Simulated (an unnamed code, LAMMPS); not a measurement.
# Hybrid functionals on liquid HfO2 at 3173 K (129 atoms)

What does exact exchange change in liquid HfO2 at 3173 K (129 atoms)?

Program: the unnamed code. Level of theory: Kohn-Sham DFT, PBE, PAW (set soft_2), plane waves. Results are calculated unless marked as measured.

Measured values to set the calculation against. A levitated bead of pure HfO2 was melted with a laser at 3173 K and the Hf-O distance was read from the X-ray pair distribution function (“The Structure of Liquid and Amorphous Hafnia”, 2017, PMC5706237): nearest Hf–O distance 2.05 Å at 3173 K; nearest Hf–Hf distance 3.67 Å at 3173 K; number of O about Hf 7 at 3173 K (by X-ray diffraction, two-Gaussian fit to T_X(r)).

### Step 1. Set-up

The cell holds 129 atoms: 43 Hf and 86 O. Its edges and angles: a = 12.261 Å, b = 12.261 Å, c = 12.261 Å, α = 90.0°, β = 90.0°, γ = 90.0°. 129 atoms (43 Zr, 86 O) placed at random at 4.77 g/cm³, melted at 4500 K for 20 ps at fixed volume with the Morse and Coulomb pair potential with partial charges (Pedone, Malavasi, Menziani, Cormack and Segre, J. Phys. Chem. B 110, 11780 (2006)). Snapshot at the end of a hold of 20 ps at 3173 K and fixed volume. Then Zr was replaced by Hf (the potential has no terms for the new elements, so the cell is a start for a DFT relaxation). The volume was set by a measured density of the final compound.

Before any run, some limits are plain. The starting topology of bonds comes from the classical model, and needn't be the one that DFT or experiment would give. Sampling is at Γ alone, for a cell whose shortest periodic width is 12 Å. No spin–orbit coupling is included, so levels derived from the heavy atoms are approximate.

### Step 2. How the cell was made

A classical potential supplies the starting structure, since it reaches far longer times than DFT.

This step: classical MD, Morse and Coulomb pair potential with partial charges (Pedone, Malavasi, Menziani, Cormack and Segre, J. Phys. Chem. B 110, 11780 (2006)) (LAMMPS 22 Jul 2025 - Update 4).

in.lmp

```
# melt-quench of Zr43O86
units metal
atom_style charge
boundary p p p
region box block 0 12.2605 0 12.2605 0 12.2605
create_box 2 box
mass 1 91.2240   # Zr
mass 2 15.9990   # O
create_atoms 1 random 43 403084 NULL overlap 1.5 maxtry 2000
create_atoms 2 random 86 403091 NULL overlap 1.5 maxtry 2000
pair_style hybrid/overlay pedone 5.5 coul/long 8.0
pair_coeff * * coul/long
pair_coeff 1 2 pedone 0.206237 2.479675 2.436997 1   # Zr-O
pair_coeff 2 2 pedone 0.042395 1.379316 3.618701 22   # O-O
set type 1 charge 2.4
set type 2 charge -1.2
kspace_style pppm 1.0e-4
neigh_modify delay 0 every 1 check yes
thermo_style custom step time temp pe press density
thermo_modify norm yes
timestep 0.002
thermo 100
min_style cg
minimize 1e-4 1e-4 200 2000
reset_timestep 0
velocity all create 4500 403085 mom yes dist gaussian
fix lim all nve/limit 0.05
fix lan all langevin 4500 4500 0.2 403086 zero yes
thermo 500
run 1000 post no
unfix lim
unfix lan
thermo 1666
fix md all nvt temp 4500 4500 0.2
run 10000 post no
unfix md
thermo 1666
fix md all nvt temp 4500 3173 0.2
run 5000 post no
unfix md
compute msd all msd com yes
thermo 2500
fix md all nvt temp 3173 3173 0.2
run 10000 post no
print "== T3173: mean square displacement over the hold $(c_msd[4]:%.2f) A^2"
unfix md
uncompute msd
write_dump all custom T3173.dump id type xs ys zs modify sort id
```

Started as:

```bash
$ lmp -in in.lmp -log none -nocite
```

Numbers of over 12 decimals in the logs are rounded to 6 here.

The log of the run:

```text
LAMMPS (22 Jul 2025 - Update 4)
Created orthogonal box = (0 0 0) to (12.2605 12.2605 12.2605)
Created 43 atoms
Created 86 atoms
PPPM initialization ...
  G vector (1/distance) = 0.39195022
  grid = 15 15 15
  estimated relative force accuracy = 4.0879909e-05
   Step          Time           Temp          PotEng         Press         Density
         0   0              0             -0.91460764     1012158.4      4.7739869
        86   0.172          0             -15.046606     -49782.902      4.7739869
Minimization stats:
  Stopping criterion = energy tolerance
  Energy initial, next-to-last, final =
    -0.914607638763791   -15.045245505006  -15.0466058552045
  Force two-norm initial, final = 386.03329 2.6667559
  Iterations, force evaluations = 86 116
   Step          Time           Temp          PotEng         Press         Density
[... 8 lines left out ...]
      4998   9.996          4527.0836     -14.435055      92902.567      4.7739869
      6664   13.328         3999.676      -14.482393      13936.449      4.7739869
      8330   16.66          4164.9914     -14.361835      63059.536      4.7739869
      9996   19.992         4538.2029     -14.371982      48341.237      4.7739869
[... 1 line left out ...]
   Step          Time           Temp          PotEng         Press         Density
[... 5 lines left out ...]
   Step          Time           Temp          PotEng         Press         Density
[... 2 lines left out ...]
     20000   40             3084.1023     -14.648029     -24712.656      4.7739869
     22500   45             2996.7378     -14.641639      18858.751      4.7739869
     25000   50             3263.544      -14.727314      3766.2766      4.7739869
     26000   52             3237.6661     -14.702388      11920.635      4.7739869
== T3173: mean square displacement over the hold 29.42 A^2
```

### Step 3. Plane-wave single point

This run is the reference for what follows, at a cutoff of 420 eV.

input.yaml

```yaml
crystal:
  lattice:
    - [12.2605, 0.0, 0.0]
    - [0.0, 12.2605, 0.0]
    - [0.0, 0.0, 12.2605]
  atoms:
    - { symbol: Hf, position: [0.2745, 0.61049, 0.51155] }
    - { symbol: Hf, position: [0.76572, 0.24998, 0.28381] }
    - { symbol: Hf, position: [0.01027, 0.37635, 0.0962] }
    - { symbol: Hf, position: [0.99843, 0.15268, 0.43422] }
    - { symbol: Hf, position: [0.25129, 0.23794, 0.12022] }
    - { symbol: Hf, position: [0.28257, 0.49653, 0.98226] }
    - { symbol: Hf, position: [0.03309, 0.91054, 0.79716] }
    - { symbol: Hf, position: [0.53041, 0.28881, 0.95434] }
    - { symbol: Hf, position: [0.59262, 0.46796, 0.46128] }
    - { symbol: Hf, position: [0.55295, 0.66616, 0.64593] }
    - { symbol: Hf, position: [0.49975, 0.70211, 0.00202] }
    - { symbol: Hf, position: [0.25998, 0.80954, 0.69982] }
    - { symbol: Hf, position: [0.60645, 0.99581, 0.94088] }
    - { symbol: Hf, position: [0.81141, 0.25827, 0.93948] }
    - { symbol: Hf, position: [0.28502, 0.15412, 0.515] }
    - { symbol: Hf, position: [0.07001, 0.18259, 0.72036] }
    - { symbol: Hf, position: [0.32627, 0.63593, 0.25637] }
    - { symbol: Hf, position: [0.1075, 0.90816, 0.4858] }
    - { symbol: Hf, position: [0.26945, 0.03214, 0.92198] }
    - { symbol: Hf, position: [0.75587, 0.06602, 0.63648] }
    - { symbol: Hf, position: [0.21015, 0.75206, 0.02781] }
    - { symbol: Hf, position: [0.83539, 0.83395, 0.07981] }
    - { symbol: Hf, position: [0.45927, 0.09997, 0.73455] }
    - { symbol: Hf, position: [0.85002, 0.97767, 0.2921] }
    - { symbol: Hf, position: [0.66176, 0.58992, 0.20958] }
    - { symbol: Hf, position: [0.87574, 0.50625, 0.3718] }
    - { symbol: Hf, position: [0.25462, 0.96932, 0.21466] }
    - { symbol: Hf, position: [0.7443, 0.77499, 0.44257] }
    - { symbol: Hf, position: [0.02052, 0.07567, 0.08142] }
    - { symbol: Hf, position: [0.80222, 0.3087, 0.56239] }
    - { symbol: Hf, position: [0.51212, 0.12463, 0.21463] }
    - { symbol: Hf, position: [0.43033, 0.38892, 0.66196] }
    [... 91 atom lines left out ...]
    - { symbol: O, position: [0.25749, 0.8524, 0.52816] }
    - { symbol: O, position: [0.7944, 0.93055, 0.50179] }
    - { symbol: O, position: [0.44203, 0.49555, 0.54336] }
    - { symbol: O, position: [0.14644, 0.48468, 0.53974] }
    - { symbol: O, position: [0.25505, 0.51523, 0.36218] }
    - { symbol: O, position: [0.8988, 0.13962, 0.2825] }
kpoints:
  mp_grid: { grid: [1, 1, 1] }
hamiltonian:
  xc: pbe
scf:
  occupations: { method: gaussian, width: 0.025 }
output:
  forces: true
  stress: true
  populations: true
  dos:
    method: { smearing: { sigma: 0.08 } }
    de: 0.1
    projected: { site_lists: { Hf: [Hf], O: [O] } }
  eigenvalues: true
  write_density: true
  write_potential: true
  volumetric_format: npy
```

Started as:

```bash
$ dft run input.yaml --threads 5 --pin off --max-ram 76800MiB --backend cuda --events-out ev --progress --plain --runs-dir out
```

The log of the run:

```text
Engine: dft, x86_64-unknown-linux-gnu
Pseudopotentials: kind: paw
Pseudopotential: Hf, paw, valence charge 26, recommended cutoff 420 eV (normal), Hf.paw
Pseudopotential: O, paw, valence charge 6, recommended cutoff 420 eV (normal), O.paw
[... 5 lines on functional and potentials left out ...]
device memory: the entry about to start is reckoned to put 6.6 GiB on a device that reports 60.6 GiB free
GPU FFT provider: cuFFT
GPU libraries: cuBLAS 13.8.2, cuFFT 12.4.0, cuSOLVER 12.3.4
Crystal: 129 atoms, lattice volume = 1842.997 Å³
Basis set: ecut = 420 eV, 36041 PW (Γ), exchange–correlation on 180×180×180 points (8 copies of the dense FFT grid, shifted against one another)
Bands: 981, of which v1, the nominal top of the filled ones, is band 817 counted from 1 (816 counted from 0)
Symmetry: 1 space group operations
Space group: P1 (ITA 1), of the structure as read, at distance tolerance 1.2e-4 Å
k-points: 1
[... 5 lines on functional and potentials left out ...]
Initial density: superposition of atomic densities (neutral atoms: chi_scale 0, normalization atom), corrected by the library's trained network
Initial wavefunctions: pseudopotential atomic-orbital guess
GPU buffer pool allocated for 729000 grid points (all kernels)
GPU transforms: local potential and band sums: pruned to the plane-wave sphere, on 81×81×81
Functional: x = pbe(κ = 0.804, μ = 0.219515), c = pbe(β = 0.066725)
SCF iter   1: F=—  HF=-724982.728906 eV  |F-HF|=—  |Δ(HF+E_count)|=         —  Δρ=5.15e-3  dr2=6.42e-1  ethr=1.77e-3  ⟨swp⟩=5.0  Hψ=3027  notcnv=0  defer=95
preconditioner: auto → Resta (q_TF=auto, 2.674 Å⁻¹)  ε∞=5.0  [insulator: Δε(μ)=1.844 eV  Ē_g=17.104 eV  σ=0.025 eV  W_gap=1.00  n_scr=618 (ndim 8)  ℏωp=34.0 eV  f_vac=0.141  D(μ)=0.00/eV (n_scr^D=0)  ε∞_Penn≈5.0]
SCF iter   2: F=—  HF=-724982.649932 eV  |F-HF|=—  |Δ(HF+E_count)|=   7.90e-2  Δρ=2.72e-3  dr2=1.35e-1  ethr=3.93e-5  ⟨swp⟩=2.0  Hψ=1747  notcnv=0  defer=159
SCF iter   3: F=—  HF=-724982.650832 eV  |F-HF|=—  |Δ(HF+E_count)|=   9.00e-4  Δρ=1.32e-3  dr2=4.50e-2  ethr=8.29e-6  ⟨swp⟩=2.0  Hψ=1433  notcnv=0  defer=159
SCF iter   4: F=—  HF=-724982.657102 eV  |F-HF|=—  |Δ(HF+E_count)|=   6.27e-3  Δρ=4.61e-4  dr2=4.84e-3  ethr=2.76e-6  ⟨swp⟩=2.0  Hψ=1644  notcnv=0  defer=159
SCF iter   5: F=—  HF=-724982.641500 eV  |F-HF|=—  |Δ(HF+E_count)|=   1.56e-2  Δρ=3.24e-4  dr2=2.10e-3  ethr=2.96e-7  ⟨swp⟩=2.0  Hψ=1630  notcnv=0  defer=159
SCF iter   6: F=—  HF=-724982.641515 eV  |F-HF|=—  |Δ(HF+E_count)|=   1.50e-5  Δρ=1.06e-4  dr2=2.19e-4  ethr=1.29e-7  ⟨swp⟩=2.0  Hψ=1596  notcnv=0  defer=159
SCF iter   7: F=—  HF=-724982.657967 eV  |F-HF|=—  |Δ(HF+E_count)|=   1.65e-2  Δρ=5.88e-5  dr2=6.83e-5  ethr=1.34e-8  ⟨swp⟩=2.0  Hψ=1798  notcnv=0  defer=159
SCF iter   8: F=—  HF=-724982.658129 eV  |F-HF|=—  |Δ(HF+E_count)|=   1.62e-4  Δρ=2.17e-5  dr2=1.16e-5  ethr=4.18e-9  ⟨swp⟩=2.0  Hψ=1639  notcnv=0  defer=159
SCF iter   9: F=—  HF=-724982.658139 eV  |F-HF|=—  |Δ(HF+E_count)|=   1.04e-5  Δρ=1.64e-5  dr2=5.08e-6  ethr=7.11e-10  ⟨swp⟩=2.0  Hψ=1637  notcnv=0  defer=159
SCF iter  10: F=—  HF=-724982.658140 eV  |F-HF|=—  |Δ(HF+E_count)|=   4.69e-7  Δρ=4.84e-6  dr2=6.28e-7  ethr=3.11e-10  ⟨swp⟩=2.0  Hψ=1637  notcnv=0  defer=159
SCF iter  11: F=—  HF=-724982.658141 eV  |F-HF|=—  |Δ(HF+E_count)|=   8.59e-7  Δρ=4.50e-6  dr2=3.93e-7  ethr=3.84e-11  ⟨swp⟩=2.0  Hψ=1639  notcnv=0  defer=159
SCF iter  12: F=-724982.658141 eV  HF=-724982.658141 eV  |F-HF|=1.98e-9  |Δ(HF+E_count)|=   3.33e-8  Δρ=1.48e-6  dr2=4.66e-8  ethr=6.12e-12  ⟨swp⟩=12.0  Hψ=7652  notcnv=0
SCF 1 converged in 12 iterations: F = -724982.658141 eV  dr2 = 4.66e-8
  greatest PAW one-centre occupation: 0.999 electrons in one spin orbital (limit 2), on the Hf atom at site 41 (counted from 0), in its partial waves of l = 0
SCF converged after 12 iterations
Free energy (F): -724982.658141 eV
Harris-Foulkes:  -724982.658141 eV  (|F-HF|=1.98e-9)
Internal energy: -724982.658141 eV  (E = F + TS)
E sigma→0 (E₀):  -724982.658141 eV
Fermi energy:    12.386120 eV
--- Per-component energies (eV) ---
  E_band       = -6330.184939
  E_kinetic    = 32901.749573
  E_local      = -309896.594067  (includes V_loc(G=0)·N_el)
  E_nonlocal   = -49349.178038
  E_hartree    = 140564.844023
  E_xc         = -19152.639325
  E_vxc        = -19415.854671  (∫ρ·V_xc dr)
  E_paw        = -311405.125891  (= ΣΔE_a)
  E_vpaw       = 58299.791682  (= ΣTr[D̂ρ^β])
  E_aug_tail   = 0.209913  (compensation charges beyond the density's cutoff)
  E_ewald      = -208645.924329
  E_smearing   = -0.000000  (= −TS)
  E_closure    = -0.000000  (closes the sum)
  Σ components = -724982.658141   (vs F -724982.658141, Δ=0.00e0)
--- Forces (eV/Å), atoms counted from 1 ---
  atom   1  Hf     0.52671963    -1.76655262    -0.33661615
  atom   2  Hf    -0.15533409     0.13531814     0.97222345
  atom   3  Hf    -0.77814806     0.84856852     1.72119496
  atom   4  Hf     1.11610974     0.86254232    -0.39343996
  atom   5  Hf     1.47731098     1.62006891     3.27147170
  atom   6  Hf     1.62389797    -2.78705311     2.14052231
  atom   7  Hf    -0.20765535     0.14930856     1.23067691
  atom   8  Hf    -3.66015776    -1.99690207     0.70093620
  atom   9  Hf     0.83514176    -0.97453986     0.14451785
  atom  10  Hf     0.36704130     0.60678163     0.27208803
  atom  11  Hf     2.98888573     0.15897271    -2.79508823
  atom  12  Hf     0.91419000     1.15433667    -0.96957591
  atom  13  Hf    -1.75042872    -0.63933680     1.12193741
  atom  14  Hf     1.86380497    -0.90435981    -1.98406682
[...]
atom 128  O      1.53544685     1.55383167    -0.02486255
  atom 129  O     -0.59217533    -2.12260402    -0.25941519
  max |Σ_I F_I| component: 7.79e-5 eV/Å
--- Stress (GPa, compression-positive) ---
       -8.861552       0.309126       0.844345
        0.309126      -8.878952      -1.800645
        0.844345      -1.800645      -9.816997
  P = ⅓ Tr σ = -9.1858 GPa (-91.858 kbar)
--- Band table (eV) ---
  k-point 0: bands = ["-51.6021", "-51.5851", "-51.5322", "-51.4370", [... 965 levels ...], "17.4190", "17.4542", "17.4704", "17.4885", "17.5226", "17.5426", "17.5968", "17.6141", "17.6341", "17.6588", "17.7055", "17.7232"]
--- Löwdin populations: 129 sites ---
  site symbol       q [e]
     0     Hf     24.4866
     1     Hf     24.6176
     2     Hf     24.4183
[...]
128      O      6.6430
  spilling = 0.002904 (of n_electrons = 1634.000000)
```

It took 6.1 s on 1 × NVIDIA H100 80GB HBM3 with 5 threads of AMD EPYC 7R13 (Zen 3), shared host; peak memory 1.4 GiB; 7.9 s of CPU time.

The column dr2 measures how far the density is from self-consistency, as an energy; F and HF (Harris–Foulkes) agree once it is small.

That memory is the host's; the program planned up to 6.6 GiB on the GPU.

The run gave:

```
free energy                                      : -724982.6581 eV
free energy per atom                             : -5620.0206 eV/atom
SCF cycles                                       : 12
pressure                                         : -9.186 GPa
r.m.s. force component                           : 1.464 eV/Å
longest force                                    : 7.06 eV/Å
Fermi energy                                     : 12.39 eV
gap (highest filled to lowest empty level) : 1.61 eV
spilling of the projection                       : 0.002904
```

The r.m.s. force component of 1.5 eV/Å and the pressure of -9.2 GPa set the scale for the differences below.

(Part 1 of 4 ends here.)

[Logs are printed without paths, hosts, clocks, repeated set-up lines and the standing remarks that a program may print on its own settings, such as how far it seeks lower states.]

[Hosts, paths, dates, database ids (printed as entryN), source tags and the programs' standing remarks are cut or masked in the printed files.]
